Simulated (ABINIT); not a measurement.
# SnS2 (Berndtite-2T): G0W0 with ABINIT, start to end, part 2 of 3

Wanted: ground state, empty states, screening and self-energy for SnS2 (Berndtite-2T).

ABINIT 10.8.3; LDA and many-body steps on it, plane waves. Known limits of the many-body steps: not at the basis limit; no spin-orbit coupling; coarse k mesh.

So far. Step 2 (Ground state): The gap is indirect, with the least direct gap 0.44 eV higher.

The database entry behind the starting cell differs from later determinations by our own check (c about 0.5 % short), so it need not match the best structure at ambient conditions.

## Step 3: Bands along the symmetry lines

Level of this step: DFT, LDA, plane waves, norm-conserving pseudopotentials (ABINIT).

The cheap functional maps the bands first; the places of the edges decide which points the dearer methods must see.

File run.abi:

```
acell 3*1.0 Angstrom
rprim 
  3.639000000016 -0.000000000004 0.000000000000
  -1.819500000005 3.151466444388 0.000000000000
  0.000000000000 0.000000000000 5.868000000000
ntypat 2
znucl 50 16
natom 3
typat 1 2 2
xred 
  0.000000000000 0.000000000000 0.000000000000
  0.333333333333 0.666666666667 0.250000000000
  0.666666666667 0.333333333333 0.750000000000
pp_dirpath "pseudos"
pseudos "Sn.upf, S.upf"
ecut 38
iscf -2
irdden 1
kptopt 0
nkpt 75
kpt 
  0.00000000 0.00000000 0.00000000
  0.06250000 0.00000000 0.00000000
  0.12500000 0.00000000 0.00000000
  0.18750000 0.00000000 0.00000000
  0.25000000 0.00000000 0.00000000
  0.31250000 0.00000000 0.00000000
  0.37500000 0.00000000 0.00000000
  0.43750000 0.00000000 0.00000000
  0.50000000 0.00000000 0.00000000
  0.47916667 0.04166667 0.00000000
  0.45833333 0.08333333 0.00000000
  0.43750000 0.12500000 0.00000000
  0.41666666 0.16666666 0.00000000
  0.39583333 0.20833333 0.00000000
  0.37500000 0.25000000 0.00000000
  0.35416666 0.29166666 0.00000000
  0.33333333 0.33333333 0.00000000
  0.29166666 0.29166666 0.00000000
  0.25000000 0.25000000 0.00000000
  0.20833333 0.20833333 0.00000000
  0.16666666 0.16666666 0.00000000
  0.12500000 0.12500000 0.00000000
  0.08333333 0.08333333 0.00000000
  0.04166667 0.04166667 0.00000000
  0.00000000 0.00000000 0.00000000
  0.00000000 0.00000000 0.06250000
  0.00000000 0.00000000 0.12500000
  0.00000000 0.00000000 0.18750000
  0.00000000 0.00000000 0.25000000
  0.00000000 0.00000000 0.31250000
  0.00000000 0.00000000 0.37500000
  0.00000000 0.00000000 0.43750000
  0.00000000 0.00000000 0.50000000
  0.06250000 0.00000000 0.50000000
  0.12500000 0.00000000 0.50000000
  0.18750000 0.00000000 0.50000000
  0.25000000 0.00000000 0.50000000
  0.31250000 0.00000000 0.50000000
  0.37500000 0.00000000 0.50000000
  0.43750000 0.00000000 0.50000000
  0.50000000 0.00000000 0.50000000
  0.47916667 0.04166667 0.50000000
  0.45833333 0.08333333 0.50000000
  0.43750000 0.12500000 0.50000000
  0.41666666 0.16666666 0.50000000
  0.39583333 0.20833333 0.50000000
  0.37500000 0.25000000 0.50000000
  0.35416666 0.29166666 0.50000000
  0.33333333 0.33333333 0.50000000
  0.29166666 0.29166666 0.50000000
  0.25000000 0.25000000 0.50000000
  0.20833333 0.20833333 0.50000000
  0.16666666 0.16666666 0.50000000
  0.12500000 0.12500000 0.50000000
  0.08333333 0.08333333 0.50000000
  0.04166667 0.04166667 0.50000000
  0.00000000 0.00000000 0.50000000
  0.50000000 0.00000000 0.50000000
  0.50000000 0.00000000 0.43750000
  0.50000000 0.00000000 0.37500000
  0.50000000 0.00000000 0.31250000
  0.50000000 0.00000000 0.25000000
  0.50000000 0.00000000 0.18750000
  0.50000000 0.00000000 0.12500000
  0.50000000 0.00000000 0.06250000
  0.50000000 0.00000000 0.00000000
  0.33333333 0.33333333 0.50000000
  0.33333333 0.33333333 0.43750000
  0.33333333 0.33333333 0.37500000
  0.33333333 0.33333333 0.31250000
  0.33333333 0.33333333 0.25000000
  0.33333333 0.33333333 0.18750000
  0.33333333 0.33333333 0.12500000
  0.33333333 0.33333333 0.06250000
  0.33333333 0.33333333 0.00000000
istwfk *1
nband 27
nbdbuf 5
tolwfr 1e-07
nstep 50
prtwf 0
prtvol 0
indata_prefix "in"
outdata_prefix "out"
tmpdata_prefix "tmp"
```

Run with:

```bash
OMP_NUM_THREADS=1 mpirun -n 4 abinit run.abi > log
```

Numbers of over 12 decimals in the logs are rounded to 6 here.

The log of the run:

```text
.Version 10.8.3 of ABINIT. v10.8.2 released Aug 2026.

 Symmetries : space group P-3 m 1 (#164); Bravais hP (primitive hexag.)
[... echo of the input left out ...]
== DATASET  1 ==================================================================
-   mpi_nproc: 4, omp_nthreads: 1 (-1 if OMP is not activated)

--- !DatasetInfo
iteration_state: {dtset: 1, }
dimensions: {natom: 3, nkpt: 75, mband: 27, nsppol: 1, nspinor: 1, nspden: 1, mpw: 5155, }
cutoff_energies: {ecut:  38.0, pawecutdg:  -1.0, }
electrons: {nelect:   3.40000000E+01, charge:   0.00000000E+00, occopt:   1.00000000E+00, tsmear:   1.00000000E-02, }

 Real(R)+Recip(G) space primitive vectors, cartesian coordinates (Bohr,Bohr^-1):
 R(1)=  6.8767134  0.0000000  0.0000000  G(1)=  0.1454183  0.0839573  0.0000000
 R(2)= -3.4383567  5.9554085  0.0000000  G(2)=  0.0000000  0.1679146  0.0000000
 R(3)=  0.0000000  0.0000000 11.0889129  G(3)=  0.0000000  0.0000000  0.0901802
 Unit cell volume ucvol=  4.5413131E+02 bohr^3
 Angles (23,13,12)=  9.00000000E+01  9.00000000E+01  1.20000000E+02 degrees

 getcut: wavevector=  0.0000  0.0000  0.0000  ngfft=  40  40  64
         ecut(hartree)=     38.000   => boxcut(ratio)=   2.07986

--- Pseudopotential description ------------------------------------------------
- Sn Generated using ONCVPSP code by D. R. Hamann
- 50.00000  22.00000  180309                  znucl, zion, pspdat
12 -1012 2 -1 1608                            pspcod,pspxc,lmax,lloc,mmax
     nproj     2     2     2
  pspatm : epsatm=   27.51067946
         --- l  ekb(1:nproj) -->
             0    9.730369   -0.593632
             1    3.965824   -0.290188
             2   -2.469055   -0.630375
 pspatm: atomic psp has been read  and splines computed

- S Generated using ONCVPSP code by D. R. Hamann
- 16.00000   6.00000  180309                  znucl, zion, pspdat
12 -1012 2 -1 1132                            pspcod,pspxc,lmax,lloc,mmax
     nproj     2     2     2
  pspatm : epsatm=    8.64647033
         --- l  ekb(1:nproj) -->
[...]
pspatm: atomic psp has been read  and splines computed

--------------------------------------------------------------------------------

================================================================================
 prteigrs : about to open file out_EIG
 Non-SCF case, kpt    1 (  0.00000  0.00000  0.00000), residuals and eigenvalues=
  4.48E-08  1.80E-08  2.70E-08  1.45E-08  4.75E-08  4.95E-08  1.49E-08  2.41E-08
  6.52E-08  5.47E-08  9.12E-08  3.23E-08  4.39E-08  6.50E-08  3.55E-08  7.65E-08
  6.83E-08  8.00E-08  4.02E-08  5.57E-08  7.01E-08  7.54E-08  5.21E-08  2.14E-06
[...]
-4.5529E+00 -2.9325E+00 -2.9325E+00 -2.9323E+00 -5.9677E-01 -5.9677E-01
 -5.9483E-01 -5.9384E-01 -5.9384E-01 -3.3940E-01 -2.6043E-01 -4.0637E-02
  1.4707E-01  1.4707E-01  1.5794E-01  1.5794E-01  1.7195E-01  2.3508E-01
[...]
Non-SCF case, kpt    2 (  0.06250  0.00000  0.00000), residuals and eigenvalues=
[...]
Non-SCF case, kpt    3 (  0.12500  0.00000  0.00000), residuals and eigenvalues=
[...]
Non-SCF case, kpt   74 (  0.33333  0.33333  0.06250), residuals and eigenvalues=
[...]
Non-SCF case, kpt   75 (  0.33333  0.33333  0.00000), residuals and eigenvalues=
[...]
3.7806E-02  3.7806E-02  5.0268E-02  1.1749E-01  1.1749E-01  2.3981E-01
  4.2384E-01  4.2384E-01  4.5108E-01  4.5275E-01  4.9310E-01  4.9310E-01
[...]
--- !ResultsGS
iteration_state: {dtset: 1, }
comment   : Summary of ground state results
lattice_vectors:
- [  6.8767134,  -0.0000000,   0.0000000, ]
- [ -3.4383567,   5.9554085,   0.0000000, ]
- [  0.0000000,   0.0000000,  11.0889129, ]
lattice_lengths: [   6.87671,    6.87671,   11.08891, ]
lattice_angles: [ 90.000,  90.000, 120.000, ] # degrees, (23, 13, 12)
lattice_volume:   4.5413131E+02
convergence: {deltae:  0.000E+00, res2:  0.000E+00, residm:  9.941E-08, diffor:  0.000E+00, }
etotal    :  -2.43644798E+02
entropy   :   0.00000000E+00
fermie    :   1.71947072E-01
cartesian_stress_tensor: null
pressure_GPa: null
xred      :
- [  0.0000E+00,   0.0000E+00,   0.0000E+00, Sn]
- [  3.3333E-01,   6.6667E-01,   2.5000E-01,  S]
- [  6.6667E-01,   3.3333E-01,   7.5000E-01,  S]
cartesian_forces: null
force_length_stats: {min: null, max: null, mean: null, }

 Integrated electronic density in atomic spheres:
 ------------------------------------------------
 Atom  Sphere_radius  Integrated_density
[...]
================================================================================

 ----iterations are completed or convergence reached----

 Mean square residual over all n,k,spin=   45.031E-09; max=  99.407E-09
 reduced coordinates (array xred) for    3 atoms
[...]
cartesian coordinates (angstrom) at end:
    1      0.000000     0.000000     0.000000
    2      2e-12     2.100978     1.467000
    3      1.819500     1.050489     4.401000
 length scales=  1.889726125908  1.889726125908  1.889726125908 bohr
              =  1.000000000000  1.000000000000  1.000000000000 angstroms
 prteigrs : about to open file out_EIG
 Eigenvalues (hartree) for nkpt=  75  k points:
 kpt#   1, nband= 27, wtk=  1.00000, kpt=  0.0000  0.0000  0.0000 (reduced coord)
[...]
kpt#   2, nband= 27, wtk=  1.00000, kpt=  0.0625  0.0000  0.0000 (reduced coord)
[...]
kpt#   3, nband= 27, wtk=  1.00000, kpt=  0.1250  0.0000  0.0000 (reduced coord)
[...]
kpt#  74, nband= 27, wtk=  1.00000, kpt=  0.3333  0.3333  0.0625 (reduced coord)
[...]
0.62289    0.62631    0.65047
 kpt#  75, nband= 27, wtk=  1.00000, kpt=  0.3333  0.3333  0.0000 (reduced coord)
[...]
-0.59278   -0.24436   -0.24436   -0.09990    0.03781    0.03781    0.05027    0.11749
   0.11749    0.23981    0.42384    0.42384    0.45108    0.45275    0.49310    0.49310
   0.62333    0.62360    0.64311

== END DATASET(S) ==============================================================
================================================================================

 -outvars: echo values of variables after computation  --------
            nband          27
             nkpt          75
          spgroup         164
 [... the other variables as echoed above ...]

 Calculation completed.
```

Elapsed: 37 s, on 4 MPI ranks of Arm Neoverse V1, shared host; peak memory 0.42 GiB.

This step gave:

```
gap                        : 1.228 eV
k of the valence top       : 0.0417, 0.0417, 0
k of the conduction bottom : 0.5, 0, 0.3125
least direct gap           : 1.718 eV
```

The gap is 1.228 eV, −0.048 eV from the run before at this level.

Electronic bands along the path, in eV, zero at the top of the highest filled band:

```csv
point,band 14,band 15,band 16,band 17,band 18,band 19,band 20,band 21
Γ,-0.69,-0.39,-0.39,-0.01,1.71,3.43,5.26,5.26
halfway,-2.27,-1.93,-0.21,-0.17,2.45,4.48,6.00,6.13
M,-2.84,-2.64,-1.12,-0.32,1.55,4.25,5.73,5.95
halfway,-3.28,-2.79,-1.25,-1.16,1.94,5.63,5.85,6.63
K,-3.66,-3.32,-1.49,-1.49,1.84,6.84,6.84,7.59
halfway,-3.40,-1.34,-1.23,-0.17,2.64,5.53,5.57,6.27
Γ,-0.69,-0.39,-0.39,-0.01,1.71,3.43,5.26,5.26
halfway,-0.74,-0.74,-0.31,-0.31,2.46,3.48,5.12,5.12
A,-0.77,-0.77,-0.25,-0.25,2.94,3.51,4.99,4.99
halfway,-1.79,-1.68,-1.39,-0.43,2.18,4.94,6.13,6.25
L,-2.47,-1.87,-0.79,-0.69,1.31,4.47,5.31,6.22
halfway,-3.55,-2.67,-0.60,-0.42,2.21,4.99,5.75,6.10
H,-4.20,-3.72,-0.37,-0.37,2.93,5.16,5.16,6.88
halfway,-2.70,-1.82,-0.92,-0.80,2.62,5.15,6.19,6.26
A,-0.77,-0.77,-0.25,-0.25,2.94,3.51,4.99,4.99
jump to L,-2.47,-1.87,-0.79,-0.69,1.31,4.47,5.31,6.22
halfway,-2.56,-2.44,-0.77,-0.50,1.27,4.35,6.05,6.35
M,-2.84,-2.64,-1.12,-0.32,1.55,4.25,5.73,5.95
jump to H,-4.20,-3.72,-0.37,-0.37,2.93,5.16,5.16,6.88
halfway,-3.97,-3.53,-0.92,-0.92,2.35,5.93,5.93,7.25
K,-3.66,-3.32,-1.49,-1.49,1.84,6.84,6.84,7.59
```

## Step 4: Empty states on the mesh, 3×3×2 mesh, 176 bands

The sums over transitions need many empty states on a uniform mesh; this step solves for them.

File run.abi:

```
acell 3*1.0 Angstrom
rprim 
  3.639000000016 -0.000000000004 0.000000000000
  -1.819500000005 3.151466444388 0.000000000000
  0.000000000000 0.000000000000 5.868000000000
ntypat 2
znucl 50 16
natom 3
typat 1 2 2
xred 
  0.000000000000 0.000000000000 0.000000000000
  0.333333333333 0.666666666667 0.250000000000
  0.666666666667 0.333333333333 0.750000000000
pp_dirpath "pseudos"
pseudos "Sn.upf, S.upf"
ecut 38
ngkpt 3 3 2
nshiftk 1
shiftk 0 0 0
kptopt 1
chksymbreak 0
iscf -2
irdden 1
istwfk *1
nband 176
nbdbuf 16
tolwfr 1e-09
nstep 60
prtvol 0
indata_prefix "in"
outdata_prefix "out"
tmpdata_prefix "tmp"
```

The log of the run:

```text
.Version 10.8.3 of ABINIT. v10.8.2 released Aug 2026.

 Symmetries : space group P-3 m 1 (#164); Bravais hP (primitive hexag.)
[... echo of the input left out ...]
== DATASET  1 ==================================================================
-   mpi_nproc: 4, omp_nthreads: 1 (-1 if OMP is not activated)

--- !DatasetInfo
iteration_state: {dtset: 1, }
dimensions: {natom: 3, nkpt: 6, mband: 176, nsppol: 1, nspinor: 1, nspden: 1, mpw: 5155, }
cutoff_energies: {ecut:  38.0, pawecutdg:  -1.0, }
electrons: {nelect:   3.40000000E+01, charge:   0.00000000E+00, occopt:   1.00000000E+00, tsmear:   1.00000000E-02, }

 Real(R)+Recip(G) space primitive vectors, cartesian coordinates (Bohr,Bohr^-1):
 R(1)=  6.8767134  0.0000000  0.0000000  G(1)=  0.1454183  0.0839573  0.0000000
 R(2)= -3.4383567  5.9554085  0.0000000  G(2)=  0.0000000  0.1679146  0.0000000
 R(3)=  0.0000000  0.0000000 11.0889129  G(3)=  0.0000000  0.0000000  0.0901802
 Unit cell volume ucvol=  4.5413131E+02 bohr^3
 Angles (23,13,12)=  9.00000000E+01  9.00000000E+01  1.20000000E+02 degrees

 getcut: wavevector=  0.0000  0.0000  0.0000  ngfft=  40  40  64
         ecut(hartree)=     38.000   => boxcut(ratio)=   2.07986

--- Pseudopotential description ------------------------------------------------
- Sn Generated using ONCVPSP code by D. R. Hamann
- 50.00000  22.00000  180309                  znucl, zion, pspdat
12 -1012 2 -1 1608                            pspcod,pspxc,lmax,lloc,mmax
     nproj     2     2     2
  pspatm : epsatm=   27.51067946
         --- l  ekb(1:nproj) -->
             0    9.730369   -0.593632
             1    3.965824   -0.290188
             2   -2.469055   -0.630375
 pspatm: atomic psp has been read  and splines computed

- S Generated using ONCVPSP code by D. R. Hamann
- 16.00000   6.00000  180309                  znucl, zion, pspdat
12 -1012 2 -1 1132                            pspcod,pspxc,lmax,lloc,mmax
     nproj     2     2     2
  pspatm : epsatm=    8.64647033
         --- l  ekb(1:nproj) -->
[...]
pspatm: atomic psp has been read  and splines computed

--------------------------------------------------------------------------------

================================================================================
 prteigrs : about to open file out_EIG
 Non-SCF case, kpt    1 (  0.00000  0.00000  0.00000), residuals and eigenvalues=
  3.15E-10  5.97E-10  5.85E-10  5.51E-10  5.22E-10  7.54E-10  8.92E-10  5.47E-11
  6.72E-10  3.20E-10  4.50E-10  4.87E-10  5.80E-10  9.41E-10  4.79E-10  7.45E-10
  5.01E-10  9.66E-10  7.15E-10  5.50E-10  8.68E-10  5.21E-10  3.90E-10  9.00E-10
[...]
-4.5529E+00 -2.9325E+00 -2.9325E+00 -2.9323E+00 -5.9677E-01 -5.9677E-01
 -5.9483E-01 -5.9384E-01 -5.9384E-01 -3.3940E-01 -2.6043E-01 -4.0637E-02
  1.4707E-01  1.4707E-01  1.5794E-01  1.5794E-01  1.7195E-01  2.3508E-01
[...]
3.5462E+00  3.5520E+00  3.5639E+00  3.5639E+00  3.5669E+00  3.5669E+00
  3.5670E+00  3.6009E+00  3.6009E+00  3.6067E+00  3.6242E+00  3.6242E+00
  3.7040E+00  3.7283E+00
 prteigrs : prtvol=0 or 1, do not print more k-points.

--- !ResultsGS
iteration_state: {dtset: 1, }
comment   : Summary of ground state results
lattice_vectors:
- [  6.8767134,  -0.0000000,   0.0000000, ]
- [ -3.4383567,   5.9554085,   0.0000000, ]
- [  0.0000000,   0.0000000,  11.0889129, ]
lattice_lengths: [   6.87671,    6.87671,   11.08891, ]
lattice_angles: [ 90.000,  90.000, 120.000, ] # degrees, (23, 13, 12)
lattice_volume:   4.5413131E+02
convergence: {deltae:  0.000E+00, res2:  0.000E+00, residm:  9.937E-10, diffor:  0.000E+00, }
etotal    :  -2.43644798E+02
entropy   :   0.00000000E+00
fermie    :   1.71947072E-01
cartesian_stress_tensor: null
pressure_GPa: null
xred      :
- [  0.0000E+00,   0.0000E+00,   0.0000E+00, Sn]
- [  3.3333E-01,   6.6667E-01,   2.5000E-01,  S]
- [  6.6667E-01,   3.3333E-01,   7.5000E-01,  S]
cartesian_forces: null
force_length_stats: {min: null, max: null, mean: null, }

 Integrated electronic density in atomic spheres:
 ------------------------------------------------
 Atom  Sphere_radius  Integrated_density
[...]
================================================================================

 ----iterations are completed or convergence reached----

 Mean square residual over all n,k,spin=   39.426E-11; max=  99.372E-11
 reduced coordinates (array xred) for    3 atoms
[...]
0.333333333333      0.666666666667      0.250000000000
       0.666666666667      0.333333333333      0.750000000000

 cartesian coordinates (angstrom) at end:
    1      0.000000     0.000000     0.000000
    2      2e-12     2.100978     1.467000
    3      1.819500     1.050489     4.401000
 length scales=  1.889726125908  1.889726125908  1.889726125908 bohr
              =  1.000000000000  1.000000000000  1.000000000000 angstroms
 prteigrs : about to open file out_EIG
 Eigenvalues (hartree) for nkpt=   6  k points:
 kpt#   1, nband=176, wtk=  0.05556, kpt=  0.0000  0.0000  0.0000 (reduced coord)
[...]
3.50058    3.50582    3.54619    3.55196    3.56392    3.56392    3.56690    3.56690
   3.56698    3.60091    3.60091    3.60671    3.62416    3.62416    3.70404    3.72833
 prteigrs : prtvol=0 or 1, do not print more k-points.

== END DATASET(S) ==============================================================
================================================================================

 -outvars: echo values of variables after computation  --------
            nband         176
             nkpt           6
          spgroup         164
 [... the other variables as echoed above ...]

 Calculation completed.
```

Run time: 64 s. Hardware: 4 MPI ranks; peak memory 0.38 GiB.

Numbers from this step:

```
gap                                                           : 1.718 eV
k of the valence top                                          : 0, 0, 0
k of the conduction bottom                                    : 0, 0, 0
least direct gap                                              : 1.718 eV
k points computed                                             : 6
lowest point of the top converged band, above the valence top : 85.1722 eV
```

On this mesh the gap is 1.718 eV. The earlier step found 1.276 eV, so this mesh misses an edge.

[end of part 2 of 3]

[Paths, hosts, dates, memory and timing lines, banners, echoed tables and standing remarks are left out of the program output.]

[Logs are printed without paths, hosts, clocks, repeated set-up lines and the standing remarks that a program may print on its own settings, such as how far it seeks lower states.]

[Runs of the session that timed out or met a known fault of the program may be left out.]

[Hosts, paths, dates, database ids (printed as entryN), source tags and the programs' standing remarks are cut or masked in the printed files.]

[G0W0 gaps are taken among the corrected bands and points alone; a level outside them can change the order at an edge.]

[Where the unnamed code stands beside ABINIT at settings called matched, ABINIT's density can come from a denser mesh and the files from another edition; pairs whose starting gaps differed by over 0.03 eV were left out, so agreement reads better than it is.]
